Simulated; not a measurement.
# Calculated records

## Lattice dynamics of NaH (Fm-3m)

It takes space group Fm-3m (No. 225, cubic). Conventional cell: a = 4.832 Å, b = 4.832 Å, c = 4.832 Å, α = 90.00°, β = 90.00°, γ = 90.00°. Na has 6 H at 2.42 Å nearest. Nearest to H lie 6 Na at 2.42 Å. Farther neighbours are not listed.

```xyz
2
Lattice="0.0000 2.4161 2.4161 2.4161 0.0000 2.4161 2.4161 2.4161 0.0000" Properties=species:S:1:pos:R:3 pbc="T T T"
Na    0.0000    0.0000    0.0000
H     2.4161    2.4161    2.4161
```

- method: DFT PBE, scalar-relativistic, plane waves, PAW; PAW set soft_1
- program: unnamed code
- settings of one run: cutoff 420 eV, 8×8×8 k-mesh, 4×4×4 q-mesh, fixed occupations, PAW set soft 1
- cost: 3 runs, 27 s in all on 4 threads of Arm Neoverse V1, shared host (the runs of this entry)
- notes: With the macroscopic field of the longitudinal modes the top of the zone-centre spectrum lies at 890 cm⁻¹, against 494 cm⁻¹ without it. These are harmonic frequencies at zero temperature: anharmonic shifts, linewidths and thermal expansion are left out.
- space group (within 0.01 Å): Fm-3m
- volume per atom: 14.1 Å³
- gap on the k-mesh: 3.76 eV
- highest optical mode at the zone centre (no LO-TO term): 494 cm⁻¹
- top of the zone-centre spectrum with the field: 890 cm⁻¹
- lowest optical zone-centre mode: 494 cm⁻¹
- mean high-frequency dielectric constant: 3.12
- mean static dielectric constant: 10.1
- largest Born charge (third of the trace): 0.972 e
- lowest mode on the q mesh (acoustic modes at Γ apart): 89.3 cm⁻¹
- highest frequency on the path or at a solved wavevector: 890 cm⁻¹
- zero-point energy per atom: 78.6 meV
- heat capacity at 300 K: 17.3 J/(mol atoms K)
- vibrational entropy at 300 K: 19.7 J/(mol atoms K)
- Debye temperature (second moment): 949 K
- imaginary modes on the 4×4×4 q mesh: none

The structure is a minimum as far as tested: no mode is imaginary at the 8 irreducible wavevectors of the 4×4×4 mesh, and the softest away from the acoustic zeros lies at 89 cm⁻¹. Without the field, the optical modes at Γ form one degenerate level at 494 cm⁻¹.

[Logs are printed without paths, hosts, clocks, repeated set-up lines and the standing remarks that a program may print on its own settings, such as how far it seeks lower states.]

[Hosts, paths, dates, database ids (printed as entryN), source tags and the programs' standing remarks are cut or masked in the printed files.]
